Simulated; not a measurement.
**Preparing BaZrO3 (Pm-3m) as a host crystal**

Aim: the runs on the perfect crystal BaZrO3 (Pm-3m) that a defect calculation needs first.

Calculated with an electronic-structure code; plane-wave PAW DFT, PBE; relaxation of the host's cell and atoms, in the first sound run; inputs show where later runs differ.

## Step 1: The starting structure

Symmetry: Pm-3m, No. 221, cubic system. The conventional cell has a = 4.212 Å, b = 4.212 Å, c = 4.212 Å, α = 90.00°, β = 90.00°, γ = 90.00°. Nearest to Ba lie 12 O at 2.98 Å. Zr has 6 O at 2.11 Å nearest. Nearest to O lie 2 Zr at 2.11 Å and 4 Ba at 2.98 Å. Farther neighbours and most contacts between anions are not listed.

## Step 2: Host cell relaxation

Cell and atoms are relaxed together, until forces and stress fall under their thresholds.

The input, cell/input.yaml:

```yaml
crystal:
  lattice:
    - [4.2123872, 0.0, 0.0]
    - [0.0, 4.2123872, 0.0]
    - [0.0, 0.0, 4.2123872]
  atoms:
    - { symbol: Ba, position: [0.0, 0.0, 0.0] }
    - { symbol: Zr, position: [0.5, 0.5, 0.5] }
    - { symbol: O, position: [0.5, 0.0, 0.5] }
    - { symbol: O, position: [0.5, 0.5, 0.0] }
    - { symbol: O, position: [0.0, 0.5, 0.5] }
basis:
  ecutwfc: 420
  xc_grid: 2
hamiltonian:
  xc: pbe
kpoints:
  mp_grid: { grid: [7, 7, 7] }
scf:
  occupations: { method: fixed }
  max_iter: 100
relax:
  f_tol: 0.005
  max_steps: 60
  cell: {}
output:
  forces: true
  stress: true
checkpoint:
  write: "../cell.run"
  compress: false
  write_wavefunctions: false
  write_every: 100000
```

Started as:

```bash
$ dft run input.yaml --threads 4 --pin off --max-ram 9420MiB --backend cpu --events-out ev --progress --plain --runs-dir out
```

Numbers of over 12 decimals in the logs are rounded to 6 here.

The program printed:

```text
[... repeated set-up lines and file paths are left out, and long positions are rounded to six places ...]
Engine: dft, aarch64-unknown-linux-gnu
Pseudopotentials: kind: paw
Pseudopotential: Ba, paw, valence charge 10, recommended cutoff 420 eV (normal), Ba.paw
Pseudopotential: Zr, paw, valence charge 12, recommended cutoff 420 eV (normal), Zr.paw
Pseudopotential: O, paw, valence charge 6, recommended cutoff 420 eV (normal), O.paw
Functional definition: PBE
  parameter kappa = 0.804
  parameter beta = 0.066725
  exchange = pbe_x(kappa = kappa, mu = beta*pi^2/3)
  correlation = pbe_c(beta = beta)
Crystal: 5 atoms, lattice volume = 74.745 Å³
Basis set: ecut = 420 eV, 1419 PW (Γ), exchange–correlation on 60×60×60 points (8 copies of the dense FFT grid, shifted against one another)
Bands: 25, of which v1, the nominal top of the filled ones, is band 20 counted from 1 (19 counted from 0)
Symmetry: 48 space group operations
Space group: Pm-3m (ITA 221), of the structure as read, at distance tolerance 4.2e-5 Å
k-points: 20 of 343
Non-local potential: Ba, projectors of the file, l = 0: 3, l = 1: 2, l = 2: 2, l = 3: 2
Non-local potential: Zr, projectors of the file, l = 0: 3, l = 1: 2, l = 2: 2, l = 3: 2
Non-local potential: O, projectors of the file, l = 0: 2, l = 1: 2, l = 2: 1
PAW form: soft (Blöchl's): semilocal exchange-correlation on the pseudo side does not see the compensation charge
PAW one-centre angular grid: Ba, 194 points (default); XC on 64 Gauss nodes
PAW one-centre angular grid: Zr, 590 points (default); XC on 64 Gauss nodes
PAW one-centre angular grid: O, 110 points (default); XC on 64 Gauss nodes
Initial density: superposition of atomic densities (neutral atoms: chi_scale 0, normalization atom), corrected by the library's trained network
Initial wavefunctions: pseudopotential atomic-orbital guess
Functional: x = pbe(κ = 0.804, μ = 0.219515), c = pbe(β = 0.066725)
SCF iter   1: F=—  HF=-11844.690800 eV  |F-HF|=—  |Δ(HF+E_count)|=         —  Δρ=8.14e-4  dr2=2.11e-4  ethr=1.77e-3  ⟨swp⟩=4.5  Hψ=2149  notcnv=0  defer=44
preconditioner: auto → Resta (q_TF=auto, 2.458 Å⁻¹)  ε∞=3.7  [insulator: Δε(μ)=3.247 eV  Ē_g=16.076 eV  n_scr=18 (ndim 8)  ℏωp=26.5 eV  f_vac=0.000  ε∞_Penn≈3.7]
SCF iter   2: F=—  HF=-11844.690781 eV  |F-HF|=—  |Δ(HF+E_count)|=   1.93e-5  Δρ=3.88e-4  dr2=3.84e-5  ethr=5.28e-7  ⟨swp⟩=2.6  Hψ=1122  notcnv=0  defer=56
SCF iter   3: F=—  HF=-11844.690845 eV  |F-HF|=—  |Δ(HF+E_count)|=   6.38e-5  Δρ=1.88e-4  dr2=1.80e-5  ethr=9.59e-8  ⟨swp⟩=2.0  Hψ=805  notcnv=0  defer=46
SCF iter   4: F=—  HF=-11844.690844 eV  |F-HF|=—  |Δ(HF+E_count)|=   3.57e-7  Δρ=6.58e-5  dr2=1.42e-6  ethr=4.51e-8  ⟨swp⟩=2.0  Hψ=775  notcnv=0  defer=47
SCF iter   5: F=—  HF=-11844.690847 eV  |F-HF|=—  |Δ(HF+E_count)|=   2.31e-6  Δρ=2.08e-5  dr2=1.29e-7  ethr=3.55e-9  ⟨swp⟩=2.2  Hψ=786  notcnv=0  defer=49
SCF iter   6: F=-11844.690847 eV  HF=-11844.690847 eV  |F-HF|=1.75e-9  |Δ(HF+E_count)|=   2.72e-7  Δρ=5.28e-6  dr2=1.52e-8  ethr=2.50e-10  ⟨swp⟩=4.9  Hψ=1761  notcnv=0
SCF 1 converged in 6 iterations: F = -11844.690847 eV  dr2 = 1.52e-8
  greatest PAW one-centre occupation: 0.995 electrons in one spin orbital (limit 2), on the Zr atom at site 1 (counted from 0), in its partial waves of l = 0
relax step   1: F+E_penalty+E_count = -11844.69084693 eV  Δ(F+E_penalty+E_count) = +0.000e0 eV  max|allowed force component| = 2.448e-29 eV/Å  Δτ_max = 0.0000 Å  P = +1.615 GPa  Ω = 74.745 Å³  (6 SCF iters, dr2 threshold 1.00e-7 eV, accepted)
[... the SCF cycles and remarks between the steps are left out from here to the last step ...]
relax step   2: F+E_penalty+E_count = -11844.69009942 eV  Δ(F+E_penalty+E_count) = +7.475e-4 eV  max|allowed force component| = 5.022e-30 eV/Å  Δτ_max = 0.0000 Å  P = -0.827 GPa  Ω = 75.917 Å³  energy of the carried Pulay correction = -3.512e-3 eV  (5 SCF iters, dr2 threshold 5.00e-7 eV, accepted)
relax step   3: F+E_penalty+E_count = -11844.69235017 eV  Δ(F+E_penalty+E_count) = -2.251e-3 eV  max|allowed force component| = 4.991e-29 eV/Å  Δτ_max = 0.0000 Å  P = -0.012 GPa  Ω = 75.516 Å³  energy of the carried Pulay correction = -2.316e-3 eV  (4 SCF iters, dr2 threshold 5.00e-7 eV, accepted)
Initial wavefunctions: pseudopotential atomic-orbital guess (no wavefunctions were taken with the density)
iter 1 solved again at ethr=1.75e-7 eV; its pass at ethr=3.10e-3 eV (dr2=6.98e-5 eV) is discarded
SCF iter   1: F=—  HF=-11844.694767 eV  |F-HF|=—  |Δ(HF+E_count)|=         —  Δρ=7.62e-5  dr2=8.60e-7  ethr=1.75e-7  ⟨swp⟩=3.0  Hψ=3298  notcnv=0  defer=56
SCF iter   2: F=—  HF=-11844.694733 eV  |F-HF|=—  |Δ(HF+E_count)|=   3.34e-5  Δρ=4.07e-5  dr2=2.71e-7  ethr=2.15e-9  ⟨swp⟩=2.6  Hψ=893  notcnv=0  defer=44
SCF iter   3: F=—  HF=-11844.694734 eV  |F-HF|=—  |Δ(HF+E_count)|=   3.84e-7  Δρ=1.92e-5  dr2=5.62e-8  ethr=6.76e-10  ⟨swp⟩=2.0  Hψ=704  notcnv=0  defer=44
SCF iter   4: F=—  HF=-11844.694734 eV  |F-HF|=—  |Δ(HF+E_count)|=   1.33e-7  Δρ=2.46e-6  dr2=2.63e-9  ethr=1.41e-10  ⟨swp⟩=2.0  Hψ=806  notcnv=0  defer=44
SCF iter   5: F=—  HF=-11844.694734 eV  |F-HF|=—  |Δ(HF+E_count)|=   2.70e-9  Δρ=9.20e-7  dr2=5.63e-10  ethr=6.57e-12  ⟨swp⟩=2.0  Hψ=763  notcnv=0  defer=44
SCF iter   6: F=-11844.694734 eV  HF=-11844.694734 eV  |F-HF|=4.00e-11  |Δ(HF+E_count)|=  8.20e-10  Δρ=2.29e-7  dr2=3.26e-11  ethr=1.00e-12  ⟨swp⟩=4.0  Hψ=2108  notcnv=0
SCF 4 converged in 6 iterations: F = -11844.694734 eV  dr2 = 3.26e-11
relax step   4: F+E_penalty+E_count = -11844.69473400 eV  Δ(F+E_penalty+E_count) = -2.384e-3 eV  max|allowed force component| = 3.397e-29 eV/Å  Δτ_max = 0.0000 Å  P = +0.044 GPa  Ω = 75.516 Å³  stress off target by 4.36e-2 GPa  SCF on the basis re-selected at this cell (its energy is not comparable with the rows above)  (6 SCF iters)
basis re-selected at this cell: Δ(F+E_penalty+E_count) = -2.384e-3 eV, ΔP = +0.056 GPa vs the last step (what re-selecting the basis moved, of the pressure what is left beyond the Pulay correction that the steps carried, after the strain that the cell walked [...]
SCF converged after 6 iterations
Free energy (F): -11844.694734 eV
Harris-Foulkes:  -11844.694734 eV  (|F-HF|=4.00e-11)
Internal energy: -11844.694734 eV  (E = F + TS)
E sigma→0 (E₀):  -11844.694734 eV
Fermi energy:    9.449400 eV
--- Per-component energies (eV) ---
  E_band       = -105.234510
  E_kinetic    = 1030.833410
  E_local      = -1968.672569  (includes V_loc(G=0)·N_el)
  E_nonlocal   = 275.799596
  E_hartree    = 696.054246
  E_xc         = -555.439039
  E_vxc        = -614.606769  (∫ρ·V_xc dr)
  E_paw        = -8652.105481  (= ΣΔE_a)
  E_vpaw       = -220.703907  (= ΣTr[D̂ρ^β])
  E_aug_tail   = 0.007392  (compensation charges beyond the density's cutoff)
  E_ewald      = -2671.172288
  E_smearing   = -0.000000  (= −TS)
  E_closure    = 0.000000  (closes the sum)
  Σ components = -11844.694734   (vs F -11844.694734, Δ=0.00e0)
--- Forces (eV/Å), atoms counted from 1 ---
  atom   1  Ba    -0.00000000    -0.00000000     0.00000000
  atom   2  Zr     0.00000000     0.00000000     0.00000000
  atom   3  O     -0.00000000    -0.00000000     0.00000000
  atom   4  O     -0.00000000     0.00000000     0.00000000
  atom   5  O     -0.00000000     0.00000000     0.00000000
  max |Σ_I F_I| component: 1.04e-28 eV/Å
--- Stress (GPa, compression-positive) ---
        0.043614      -0.000000      -0.000000
       -0.000000       0.043614      -0.000000
       -0.000000      -0.000000       0.043614
  P = ⅓ Tr σ = 0.0436 GPa (0.436 kbar)
--- Relaxed structure (3 steps of the walk, 3 accepted, 1 SCFs on fresh bases) ---
  F+E_penalty+E_count = -11844.69473400 eV   max|allowed force component| = 3.397e-29 eV/Å   (the final SCF, on the basis selected at the relaxed cell)
  cell:  # Å, volume = 75.5158 Å³
    - [4.226809, 0, 0.0]
    - [0, 4.226809, 0]
    - [0.0, 0, 4.226809]
  atoms:
    - { symbol: Ba, position: [0, 0, 0] }
    - { symbol: Zr, position: [0.500000, 0.500000, 0.500000] }
    - { symbol: O, position: [0.500000, 0, 0.500000] }
    - { symbol: O, position: [0.500000, 0.500000, 0] }
    - { symbol: O, position: [0, 0.500000, 0.500000] }
```

The job ended after 2.3 s (4 threads of Arm Neoverse V2, shared host; peak memory 0.4 GiB).

The steps of the relaxation:

```csv
step,energy less that of the first step (eV),largest force component (eV/Å),pressure (GPa),volume (Å³)
1,0.0000,0.0000,1.62,74.75
2,0.0007,0.0000,-0.83,75.92
3,-0.0015,0.0000,-0.01,75.52
4*,-0.0039,0.0000,0.04,75.52
```

Relaxation steps marked * repeat the geometry before them on a plane-wave basis chosen anew for their cell, so energy and pressure can jump there.

The run keeps the 48 symmetry operations that it works with, so distortions that break them were not tested.

```csv
"conventional cell, symmetrised",before,after,change
a (Å),4.212,4.227,+0.3 %
b (Å),4.212,4.227,+0.3 %
c (Å),4.212,4.227,+0.3 %
volume (Å³/atom),14.95,15.10,+1.0 %
```

Final coordinates:

```xyz
5
Lattice="4.2268 0.0000 0.0000 0.0000 4.2268 0.0000 0.0000 0.0000 4.2268" Properties=species:S:1:pos:R:3 pbc="T T T"
Ba    0.0000    0.0000    0.0000
Zr    2.1134    2.1134    2.1134
O     2.1134    0.0000    2.1134
O     2.1134    2.1134    0.0000
O     0.0000    2.1134    2.1134
```

This step gave:

- pressure: 0.04361 GPa

The relaxation ends with a pressure of 0.04 GPa.

## Step 3: Defect free supercell relaxed in its symmetry

This cell, the one that will hold the defects, is built from the relaxed host. Symmetry fixes every atom, so this run gives the energy of the symmetric cell at the supercell's k-points, the reference for the test of stability.

This step: plane-wave PAW DFT, PBE; relaxation of the defect-free supercell in its symmetry.

System of this step: BaZrO3 (Pm-3m). It takes space group Pm-3m (No. 221, cubic). The conventional cell has a = 4.227 Å, b = 4.227 Å, c = 4.227 Å, α = 90.00°, β = 90.00°, γ = 90.00°. Ba has 12 O at 2.99 Å nearest. Nearest to Zr lie 6 O at 2.11 Å. Nearest to O lie 2 Zr at 2.11 Å and 4 Ba at 2.99 Å. Farther neighbours and most contacts between anions are not listed.

The input, pristine.symmetric/input.yaml:

```yaml
crystal:
  lattice:
    - [8.4536181368, 0.0, 0.0]
    - [0.0, 8.4536181368, 0.0]
    - [0.0, 0.0, 8.4536181368]
  atoms:
    - { symbol: Ba, position: [0.0, 0.0, 0.0] }
    - { symbol: Zr, position: [0.25, 0.25, 0.25] }
    - { symbol: O, position: [0.25, 0.0, 0.25] }
    - { symbol: O, position: [0.25, 0.25, 0.0] }
    - { symbol: O, position: [0.0, 0.25, 0.25] }
    - { symbol: Ba, position: [0.0, 0.0, 0.5] }
    - { symbol: Zr, position: [0.25, 0.25, 0.75] }
    - { symbol: O, position: [0.25, 0.0, 0.75] }
    - { symbol: O, position: [0.25, 0.25, 0.5] }
    - { symbol: O, position: [0.0, 0.25, 0.75] }
    - { symbol: Ba, position: [0.0, 0.5, 0.0] }
    - { symbol: Zr, position: [0.25, 0.75, 0.25] }
    - { symbol: O, position: [0.25, 0.5, 0.25] }
    - { symbol: O, position: [0.25, 0.75, 0.0] }
    - { symbol: O, position: [0.0, 0.75, 0.25] }
    - { symbol: Ba, position: [0.0, 0.5, 0.5] }
    - { symbol: Zr, position: [0.25, 0.75, 0.75] }
    - { symbol: O, position: [0.25, 0.5, 0.75] }
    - { symbol: O, position: [0.25, 0.75, 0.5] }
    - { symbol: O, position: [0.0, 0.75, 0.75] }
    - { symbol: Ba, position: [0.5, 0.0, 0.0] }
    - { symbol: Zr, position: [0.75, 0.25, 0.25] }
    - { symbol: O, position: [0.75, 0.0, 0.25] }
    - { symbol: O, position: [0.75, 0.25, 0.0] }
    - { symbol: O, position: [0.5, 0.25, 0.25] }
    - { symbol: Ba, position: [0.5, 0.0, 0.5] }
    - { symbol: Zr, position: [0.75, 0.25, 0.75] }
    - { symbol: O, position: [0.75, 0.0, 0.75] }
    - { symbol: O, position: [0.75, 0.25, 0.5] }
    - { symbol: O, position: [0.5, 0.25, 0.75] }
    - { symbol: Ba, position: [0.5, 0.5, 0.0] }
    - { symbol: Zr, position: [0.75, 0.75, 0.25] }
    - { symbol: O, position: [0.75, 0.5, 0.25] }
    - { symbol: O, position: [0.75, 0.75, 0.0] }
    - { symbol: O, position: [0.5, 0.75, 0.25] }
    - { symbol: Ba, position: [0.5, 0.5, 0.5] }
    - { symbol: Zr, position: [0.75, 0.75, 0.75] }
    - { symbol: O, position: [0.75, 0.5, 0.75] }
    - { symbol: O, position: [0.75, 0.75, 0.5] }
    - { symbol: O, position: [0.5, 0.75, 0.75] }
basis:
  ecutwfc: 420
  xc_grid: 2
hamiltonian:
  xc: pbe
kpoints:
  mp_grid: { grid: [1, 1, 1] }
scf:
  occupations: { method: fermi_dirac, width: 0.01 }
  max_iter: 100
  lower_state_search: "off"
output:
  forces: true
relax:
  f_tol: 0.015
  max_steps: 60
  escape_saddle: false
checkpoint:
  write: "../pristine.symmetric.run"
  compress: false
  write_wavefunctions: false
  write_every: 100000
```

The program printed:

```text
[...]
Crystal: 40 atoms, lattice volume = 604.126 Å³
Basis set: ecut = 420 eV, 11753 PW (Γ), exchange–correlation on 120×120×120 points (8 copies of the dense FFT grid, shifted against one another)
Bands: 200, of which v1, the nominal top of the filled ones, is band 160 counted from 1 (159 counted from 0)
Symmetry: 384 space group operations
[...]
k-points: 1
[...]
SCF iter   1: F=—  HF=-94752.698973 eV  |F-HF|=—  |Δ(HF+E_count)|=         —  Δρ=8.43e-3  dr2=4.39e-1  ethr=1.77e-3  ⟨swp⟩=5.0  Hψ=776  notcnv=0  defer=13
[...]
SCF iter   7: F=-94752.582637 eV  HF=-94752.582637 eV  |F-HF|=2.87e-8  |Δ(HF+E_count)|=   6.59e-7  Δρ=2.55e-6  dr2=1.29e-8  ethr=3.13e-11  ⟨swp⟩=6.0  Hψ=687  notcnv=0
SCF 1 converged in 7 iterations: F = -94752.582637 eV  dr2 = 1.29e-8
[...]
relax step   1: F+E_penalty+E_count = -94752.58263684 eV  Δ(F+E_penalty+E_count) = +0.000e0 eV  max|allowed force component| = 3.884e-25 eV/Å  Δτ_max = 0.0000 Å  (7 SCF iters, accepted)
SCF converged after 7 iterations
Free energy (F): -94752.582637 eV
[...]
Internal energy: -94752.582637 eV  (E = F + TS)
E sigma→0 (E₀):  -94752.582637 eV
Fermi energy:    11.087761 eV
[...]
--- Relaxed structure (1 steps of the walk, 1 accepted, 0 SCFs on fresh bases) ---
  F+E_penalty+E_count = -94752.58263684 eV   max|allowed force component| = 3.884e-25 eV/Å
  atoms:
    - { symbol: Ba, position: [0.0, 0.0, 0.0] }
    - { symbol: Zr, position: [0.25, 0.25, 0.25] }
    - { symbol: O, position: [0.25, 0.0, 0.25] }
    - { symbol: O, position: [0.25, 0.25, 0.0] }
    - { symbol: O, position: [0.0, 0.25, 0.25] }
    - { symbol: Ba, position: [0.0, 0.0, 0.5] }
    - { symbol: Zr, position: [0.25, 0.25, 0.75] }
    - { symbol: O, position: [0.25, 0.0, 0.75] }
    - { symbol: O, position: [0.25, 0.25, 0.5] }
    - { symbol: O, position: [0.0, 0.25, 0.75] }
    - { symbol: Ba, position: [0.0, 0.5, 0.0] }
    - { symbol: Zr, position: [0.25, 0.75, 0.25] }
    - { symbol: O, position: [0.25, 0.5, 0.25] }
    - { symbol: O, position: [0.25, 0.75, 0.0] }
    - { symbol: O, position: [0.0, 0.75, 0.25] }
    - { symbol: Ba, position: [0.0, 0.5, 0.5] }
    - { symbol: Zr, position: [0.25, 0.75, 0.75] }
    - { symbol: O, position: [0.25, 0.5, 0.75] }
    - { symbol: O, position: [0.25, 0.75, 0.5] }
    - { symbol: O, position: [0.0, 0.75, 0.75] }
    - { symbol: Ba, position: [0.5, 0.0, 0.0] }
    - { symbol: Zr, position: [0.75, 0.25, 0.25] }
    - { symbol: O, position: [0.75, 0.0, 0.25] }
    - { symbol: O, position: [0.75, 0.25, 0.0] }
    - { symbol: O, position: [0.5, 0.25, 0.25] }
    - { symbol: Ba, position: [0.5, 0.0, 0.5] }
    - { symbol: Zr, position: [0.75, 0.25, 0.75] }
    - { symbol: O, position: [0.75, 0.0, 0.75] }
    - { symbol: O, position: [0.75, 0.25, 0.5] }
    - { symbol: O, position: [0.5, 0.25, 0.75] }
    - { symbol: Ba, position: [0.5, 0.5, 0.0] }
    - { symbol: Zr, position: [0.75, 0.75, 0.25] }
    - { symbol: O, position: [0.75, 0.5, 0.25] }
    - { symbol: O, position: [0.75, 0.75, 0.0] }
    - { symbol: O, position: [0.5, 0.75, 0.25] }
    - { symbol: Ba, position: [0.5, 0.5, 0.5] }
    - { symbol: Zr, position: [0.75, 0.75, 0.75] }
    - { symbol: O, position: [0.75, 0.5, 0.75] }
    - { symbol: O, position: [0.75, 0.75, 0.5] }
    - { symbol: O, position: [0.5, 0.75, 0.75] }
```

Wall time 2.3 s (4 threads); peak memory 0.71 GiB; 8 s of CPU time.

The forces vanish from the start, and no atom moves.

[end of part 1 of 2]

[Logs are printed without paths, hosts, clocks, repeated set-up lines and the standing remarks that a program may print on its own settings, such as how far it seeks lower states.]

[Hosts, paths, dates, database ids (printed as entryN), source tags and the programs' standing remarks are cut or masked in the printed files.]

[Runs of the host that timed out are not shown.]

[For some hosts the program warned that the k-mesh of the response run may be too coarse for force constants and the static dielectric constant; such warnings are not always shown.]
